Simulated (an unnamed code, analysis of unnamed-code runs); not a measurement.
# LaScO3 (Pnma), nudged elastic band: V_O hop (3.0 Å) (q = 0), part 3 of 3

Wanted: path and barrier of a jump of O in LaScO3 (Pnma) at charge 0. The case: V_O hop (3.0 Å), in a cell of 40 host atoms with 1 O taken out.

unnamed code; plane-wave PAW DFT, PBE; nudged elastic band between two relaxed defect structures.

So far, barrier forward (eV): step 4 (nudged elastic band, charge 0) 1.51.

## 5. Band with another choice: the other initial path

Another first guess tests whether the band finds the same path.

This step: plane-wave PAW DFT, PBE; nudged elastic band between two relaxed defect structures.

The input, q0.try0/input.yaml:

```yaml
crystal:
  lattice:
    - [0.0, 8.14383348, 5.69789441]
    - [5.83496955, 0.0, 5.69789441]
    - [5.83496955, 8.14383348, 0.0]
  atoms:
    - { symbol: La, position: [0.15537901, 0.85507269, 0.09625667] }
    - { symbol: La, position: [0.65296452, 0.36002892, 0.59604843] }
    - { symbol: La, position: [0.35691235, 0.15236328, 0.3894442] }
    - { symbol: La, position: [0.85900572, 0.65342015, 0.89136381] }
    - { symbol: La, position: [0.14259238, 0.34470617, 0.10971888] }
    - { symbol: La, position: [0.63875976, 0.8512202, 0.60599484] }
    - { symbol: La, position: [0.34133159, 0.64474062, 0.40590145] }
    - { symbol: La, position: [0.84457784, 0.14237329, 0.90410171] }
    - { symbol: Sc, position: [0.24844778, 0.74864938, 0.75099028] }
    - { symbol: Sc, position: [0.75493676, 0.24647563, 0.24854415] }
    - { symbol: Sc, position: [0.24750483, 0.2440231, 0.7540669] }
    - { symbol: Sc, position: [0.74949304, 0.74919016, 0.25045928] }
    - { symbol: Sc, position: [-0.00091303, 0.50020732, 0.50142218] }
    - { symbol: Sc, position: [0.49968824, -0.00070734, -0.00042953] }
    - { symbol: Sc, position: [-0.00176932, 6.658e-05, 0.5015749] }
    - { symbol: Sc, position: [0.50137841, 0.50061838, -0.00016259] }
    - { symbol: O, position: [0.30480537, 0.5914291, 0.94533773] }
    - { symbol: O, position: [0.80962591, 0.09310541, 0.43996305] }
    - { symbol: O, position: [0.09475024, 0.30668691, 0.65609688] }
    - { symbol: O, position: [0.5912638, 0.80607124, 0.15865098] }
    - { symbol: O, position: [0.4065231, 0.19179825, 0.84278269] }
    - { symbol: O, position: [0.90908403, 0.69348458, 0.34159081] }
    - { symbol: O, position: [0.18797439, 0.90810574, 0.56175231] }
    - { symbol: O, position: [0.69038967, 0.40972521, 0.05915445] }
    - { symbol: O, position: [0.18198821, 0.52970344, 0.75857212] }
    - { symbol: O, position: [0.67343587, 0.02863225, 0.27096728] }
    - { symbol: O, position: [0.02565199, 0.18038819, 0.02439429] }
    - { symbol: O, position: [0.52894602, 0.67732075, 0.52901477] }
    - { symbol: O, position: [0.27881886, 0.52015341, 0.27844326] }
    - { symbol: O, position: [0.77739667, 0.0188734, 0.77837832] }
    - { symbol: O, position: [0.0253792, 0.27595345, 0.42204347] }
    - { symbol: O, position: [0.51881318, 0.77862527, 0.9228583] }
    - { symbol: O, position: [0.3241527, 0.97276589, 0.72943393] }
    - { symbol: O, position: [0.82357651, 0.47163932, 0.2329168] }
    - { symbol: O, position: [0.9719074, 0.82475688, 0.97371903] }
    - { symbol: O, position: [0.22221355, 0.97718217, 0.22311898] }
    - { symbol: O, position: [0.72496317, 0.47567895, 0.72371727] }
    - { symbol: O, position: [0.48032421, 0.22301446, 0.07255135] }
    - { symbol: O, position: [0.98105779, 0.72169196, 0.57569419] }
basis:
  ecutwfc: 420
  xc_grid: 2
hamiltonian:
  xc: pbe
kpoints:
  mp_grid: { grid: [1, 1, 1] }
scf:
  occupations: { method: fixed }
  max_iter: 80
output:
  forces: true
neb:
  images: 3
  f_tol: 0.05
  climbing: true
  initial_path: linear
  max_iterations: 30
  order_check: false
  final_atoms:
    - { symbol: La, position: [0.15381594, 0.85844346, 0.09644382] }
    - { symbol: La, position: [0.65267661, 0.35627431, 0.6016882] }
[... 4 atom lines left out ...]
    - { symbol: La, position: [0.35145656, 0.63816431, 0.40446496] }
[... 2 atom lines left out ...]
    - { symbol: Sc, position: [0.74448391, 0.24690787, 0.25480476] }
    - { symbol: Sc, position: [0.24913348, 0.24784258, 0.752135] }
    - { symbol: Sc, position: [0.74691563, 0.75419796, 0.25038601] }
[... 5 atom lines left out ...]
    - { symbol: O, position: [0.8069286, 0.09413491, 0.44296065] }
[... 1 atom line left out ...]
    - { symbol: O, position: [0.59345392, 0.80885735, 0.15774906] }
[... 3 atom lines left out ...]
    - { symbol: O, position: [0.69219113, 0.40590856, 0.05917944] }
[... 1 atom line left out ...]
    - { symbol: O, position: [0.68096693, 0.02515285, 0.26968322] }
    - { symbol: O, position: [0.03028771, 0.18157594, 0.03024503] }
    - { symbol: O, position: [0.52899813, 0.67301794, 0.52731501] }
[... 5 atom lines left out ...]
    - { symbol: O, position: [0.47328013, 0.32340463, 0.47427127] }
[... 4 atom lines left out ...]
    - { symbol: O, position: [0.97636712, 0.72406975, 0.57601999] }
```

Launch:

```
$ dft run input.yaml --threads 4 --pin off --max-ram 7536MiB --backend cpu --events-out ev --progress --plain --runs-dir out
```

Numbers of over 12 decimals in the logs are rounded to 6 here.

The program printed:

```text
[...]
parallel-image band execution: 3 concurrent image workers
NEB image 0
Crystal: 39 atoms, lattice volume = 541.517 Å³
Basis set: ecut = 420 eV, 10651 PW (Γ), exchange–correlation on 144×120×144 points (8 copies of the dense FFT grid, shifted against one another)
Bands: 196, of which v1, the nominal top of the filled ones, is band 157 counted from 1 (156 counted from 0)
Symmetry: 1 space group operations
k-points: 1
[...]
SCF iter   1: F=—  HF=-80214.976633 eV  |F-HF|=—  |Δ(HF+E_count)|=         —  Δρ=5.00e-3  dr2=2.93e-1  ethr=1.77e-3  ⟨swp⟩=4.0  Hψ=686  notcnv=0  defer=36
[...]
SCF iter   9: F=-80214.902361 eV  HF=-80214.902361 eV  |F-HF|=4.29e-9  |Δ(HF+E_count)|=   1.44e-7  Δρ=2.25e-6  dr2=3.06e-8  ethr=3.18e-11  ⟨swp⟩=6.0  Hψ=670  notcnv=0
SCF 1 converged in 9 iterations: F = -80214.902361 eV  dr2 = 3.06e-8
[...]
NEB image 4
[...]
SCF 2 converged in 9 iterations: F = -80214.902318 eV  dr2 = 2.96e-8
[...]
NEB end point (image 0): max|allowed force component| = 8.194e-3 eV/Å (the criterion of neb.relax_end_points is 1.000e-2)
NEB end point (image 4): max|allowed force component| = 9.080e-3 eV/Å (the criterion of neb.relax_end_points is 1.000e-2)
NEB image 1
[...]
SCF 3 converged in 10 iterations: F = -80212.837504 eV  dr2 = 3.27e-8
NEB image 2
[...]
4    3.4636      0.000043                                 —
  climbing-image geometry (image 2):
  cell:  # Å, volume = 541.5167 Å³
    - [0.0, 8.14383348, 5.69789441]
    - [5.83496955, 0.0, 5.69789441]
    - [5.83496955, 8.14383348, 0.0]
  atoms:
    - { symbol: La, position: [0.154823, 0.849314, 0.098278] }
    - { symbol: La, position: [0.643683, 0.361960, 0.608706] }
    - { symbol: La, position: [0.355095, 0.141447, 0.389667] }
    - { symbol: La, position: [0.865869, 0.654150, 0.881454] }
    - { symbol: La, position: [0.153884, 0.337119, 0.103528] }
    - { symbol: La, position: [0.642483, 0.845554, 0.607374] }
    - { symbol: La, position: [0.345399, 0.642551, 0.401464] }
    - { symbol: La, position: [0.846003, 0.138763, 0.904433] }
    - { symbol: Sc, position: [0.251041, 0.746919, 0.750891] }
    - { symbol: Sc, position: [0.746372, 0.252850, 0.252465] }
    - { symbol: Sc, position: [0.238640, 0.238089, 0.763598] }
    - { symbol: Sc, position: [0.743092, 0.753240, 0.251840] }
    - { symbol: Sc, position: [0.002125, 0.496349, 0.496884] }
    - { symbol: Sc, position: [0.502083, -0.006011, -0.002002] }
    - { symbol: Sc, position: [-0.005398, 0.001000, 0.499376] }
    - { symbol: Sc, position: [0.505764, 0.496645, -0.000516] }
    - { symbol: O, position: [0.310048, 0.586260, 0.942784] }
    - { symbol: O, position: [0.805108, 0.098771, 0.441616] }
    - { symbol: O, position: [0.099613, 0.303389, 0.652729] }
    - { symbol: O, position: [0.595797, 0.810736, 0.154077] }
    - { symbol: O, position: [0.408668, 0.186031, 0.841799] }
    - { symbol: O, position: [0.914776, 0.682132, 0.336827] }
    - { symbol: O, position: [0.186278, 0.903759, 0.563014] }
    - { symbol: O, position: [0.702915, 0.405260, 0.046152] }
[...]
- { symbol: O, position: [0.223803, 0.973064, 0.224495] }
    - { symbol: O, position: [0.728907, 0.477536, 0.723289] }
    - { symbol: O, position: [0.479005, 0.221868, 0.071656] }
    - { symbol: O, position: [0.972141, 0.724752, 0.574792] }
[key lines of the parts left out:]
SCF converged after 7 iterations
Free energy (F): -80213.391052 eV
Fermi energy:    12.721876 eV
```

Wall time 2 min (4 threads of Arm Neoverse V1, shared host); peak memory 1.7 GiB.

The change under test: the other initial path; step limits can differ too, as the input shows.

Images along the path:

```csv
image,path (Å),energy (eV),"O34: x, y, z (Å)"
0,0.000,0.0000,"4.111, 8.604, 7.380"
1,0.929,0.5417,"4.580, 8.258, 6.796"
2,1.857,1.5113,"4.854, 8.025, 5.978"
3,2.660,0.6470,"4.856, 7.935, 5.204"
4,3.464,0.0000,"4.654, 7.717, 4.539"
```

This step gave:

| Property | Result |
| --- | --- |
| free energy | -80213.3911 eV |
| barrier forward | 1.511 eV |
| barrier backward | 1.511 eV |
| end less start | 4.28e-5 eV |
| hop length | 3.025 Å |

Track of the atom that was set to move:

```csv
image,x (Å),y (Å),z (Å),nearest neighbour,distance (Å)
0,4.111,8.604,7.38,Sc,2.117
1,4.58,8.258,6.796,Sc,2.024
2,4.854,8.025,5.978,Sc,1.93
3,4.856,7.935,5.204,Sc,1.994
4,4.654,7.717,4.539,Sc,2.095
```

This gives 1.511 eV against the band's 1.512 eV, in 10 iterations against 9.

## 6. Band with another choice: L-BFGS optimiser

Another optimiser is tried on the same band.

This step: plane-wave PAW DFT, PBE; nudged elastic band between two relaxed defect structures.

q0.try1/input.yaml, as its differences from q0.try0/input.yaml of step 5:

```diff
@@ -61,5 +61,6 @@
   climbing: true
-  initial_path: linear
+  initial_path: idpp
   max_iterations: 30
   order_check: false
+  optimiser: lbfgs
   final_atoms:
```

The program printed:

```text
[...]
parallel-image band execution: 3 concurrent image workers
NEB image 0
Crystal: 39 atoms, lattice volume = 541.517 Å³
Basis set: ecut = 420 eV, 10651 PW (Γ), exchange–correlation on 144×120×144 points (8 copies of the dense FFT grid, shifted against one another)
Bands: 196, of which v1, the nominal top of the filled ones, is band 157 counted from 1 (156 counted from 0)
Symmetry: 1 space group operations
k-points: 1
[...]
SCF iter   1: F=—  HF=-80214.976633 eV  |F-HF|=—  |Δ(HF+E_count)|=         —  Δρ=5.00e-3  dr2=2.93e-1  ethr=1.77e-3  ⟨swp⟩=4.0  Hψ=686  notcnv=0  defer=36
[...]
SCF iter   9: F=-80214.902361 eV  HF=-80214.902361 eV  |F-HF|=4.29e-9  |Δ(HF+E_count)|=   1.44e-7  Δρ=2.25e-6  dr2=3.06e-8  ethr=3.18e-11  ⟨swp⟩=6.0  Hψ=670  notcnv=0
SCF 1 converged in 9 iterations: F = -80214.902361 eV  dr2 = 3.06e-8
[...]
NEB image 4
[...]
SCF 2 converged in 9 iterations: F = -80214.902318 eV  dr2 = 2.96e-8
[...]
NEB end point (image 0): max|allowed force component| = 8.194e-3 eV/Å (the criterion of neb.relax_end_points is 1.000e-2)
NEB end point (image 4): max|allowed force component| = 9.080e-3 eV/Å (the criterion of neb.relax_end_points is 1.000e-2)
NEB image 1
[...]
SCF 3 converged in 10 iterations: F = -80213.578009 eV  dr2 = 9.46e-8
NEB image 2
[...]
4    3.4389      0.000043                                 —
  climbing-image geometry (image 2):
  cell:  # Å, volume = 541.5167 Å³
    - [0.0, 8.14383348, 5.69789441]
    - [5.83496955, 0.0, 5.69789441]
    - [5.83496955, 8.14383348, 0.0]
  atoms:
    - { symbol: La, position: [0.154577, 0.849642, 0.098889] }
    - { symbol: La, position: [0.645100, 0.361099, 0.607934] }
    - { symbol: La, position: [0.354953, 0.141678, 0.389870] }
    - { symbol: La, position: [0.865349, 0.653429, 0.881840] }
    - { symbol: La, position: [0.154413, 0.337005, 0.103131] }
    - { symbol: La, position: [0.642079, 0.844681, 0.607580] }
    - { symbol: La, position: [0.345656, 0.642048, 0.402659] }
    - { symbol: La, position: [0.846410, 0.138132, 0.903624] }
    - { symbol: Sc, position: [0.250408, 0.746810, 0.751531] }
    - { symbol: Sc, position: [0.746791, 0.251593, 0.252220] }
    - { symbol: Sc, position: [0.238940, 0.237814, 0.763348] }
    - { symbol: Sc, position: [0.743096, 0.753366, 0.251814] }
    - { symbol: Sc, position: [0.002060, 0.496749, 0.496871] }
    - { symbol: Sc, position: [0.502320, -0.006199, -0.002184] }
    - { symbol: Sc, position: [-0.005081, 0.000615, 0.499058] }
    - { symbol: Sc, position: [0.505214, 0.496595, 3.375381828296664e-5] }
    - { symbol: O, position: [0.309068, 0.587224, 0.943851] }
    - { symbol: O, position: [0.806280, 0.097298, 0.440657] }
    - { symbol: O, position: [0.099445, 0.303780, 0.652745] }
    - { symbol: O, position: [0.596190, 0.810457, 0.153698] }
    - { symbol: O, position: [0.409438, 0.186217, 0.841096] }
    - { symbol: O, position: [0.914480, 0.682870, 0.337051] }
    - { symbol: O, position: [0.185926, 0.904218, 0.563576] }
    - { symbol: O, position: [0.703409, 0.404065, 0.045647] }
[...]
- { symbol: O, position: [0.224067, 0.974545, 0.223962] }
    - { symbol: O, position: [0.728063, 0.479557, 0.722813] }
    - { symbol: O, position: [0.478457, 0.222431, 0.071676] }
    - { symbol: O, position: [0.972874, 0.724515, 0.575182] }
[key lines of the parts left out:]
SCF converged after 6 iterations
Free energy (F): -80213.389786 eV
Fermi energy:    12.725508 eV
```

The job ended after 3.1 min (4 threads; peak memory 1.8 GiB).

The change under test: L-BFGS optimiser; step limits can differ too, as the input shows.

Images along the path:

```csv
image,path (Å),energy (eV),"O34: x, y, z (Å)"
0,0.000,0.0000,"4.111, 8.604, 7.380"
1,0.920,0.5457,"4.574, 8.256, 6.792"
2,1.841,1.5126,"4.845, 8.025, 5.977"
3,2.640,0.6471,"4.849, 7.935, 5.206"
4,3.439,0.0000,"4.654, 7.717, 4.539"
```

This step gave:

| Property | Result |
| --- | --- |
| free energy | -80213.3898 eV |
| barrier forward | 1.513 eV |
| barrier backward | 1.513 eV |
| end less start | 4.28e-5 eV |
| hop length | 3.025 Å |

Track of the atom that was set to move:

```csv
image,x (Å),y (Å),z (Å),nearest neighbour,distance (Å)
0,4.111,8.604,7.38,Sc,2.117
1,4.574,8.256,6.792,Sc,2.023
2,4.845,8.025,5.977,Sc,1.93
3,4.849,7.935,5.206,Sc,1.992
4,4.654,7.717,4.539,Sc,2.095
```

This gives 1.513 eV against the band's 1.512 eV, in 19 iterations against 9.

## 7. Results

```json
{
  "barrier forward": "1.51 eV",
  "barrier backward": "1.51 eV",
  "end less start": "0.00 eV",
  "hop length": "3.03 Å",
  "band iterations, as the log counts them": "9"
}
```

The top of the band lies 1.51 eV above the start and 1.51 eV above the end. With an assumed prefactor of 1e13 per second it gives one hop a second along this one path at about 590 K; whether such hops link up through the crystal wasn't checked. At the top O34 stands 1.93 Å from its nearest Sc, 0.19 Å closer than at the start. The order of the top as a saddle was not checked for all atoms, so a bent path could be lower. Keep in mind: sampling at the zone centre alone can move energies of charged and open-shell states by tenths of an eV or more in cells of this size; periodic copies of the defect are only 8.2 Å apart; spin–orbit coupling, which can matter with heavy atoms, is left out.

[Logs are printed without paths, hosts, clocks, repeated set-up lines and the standing remarks that a program may print on its own settings, such as how far it seeks lower states.]

[Hosts, paths, dates, database ids (printed as entryN), source tags and the programs' standing remarks are cut or masked in the printed files.]
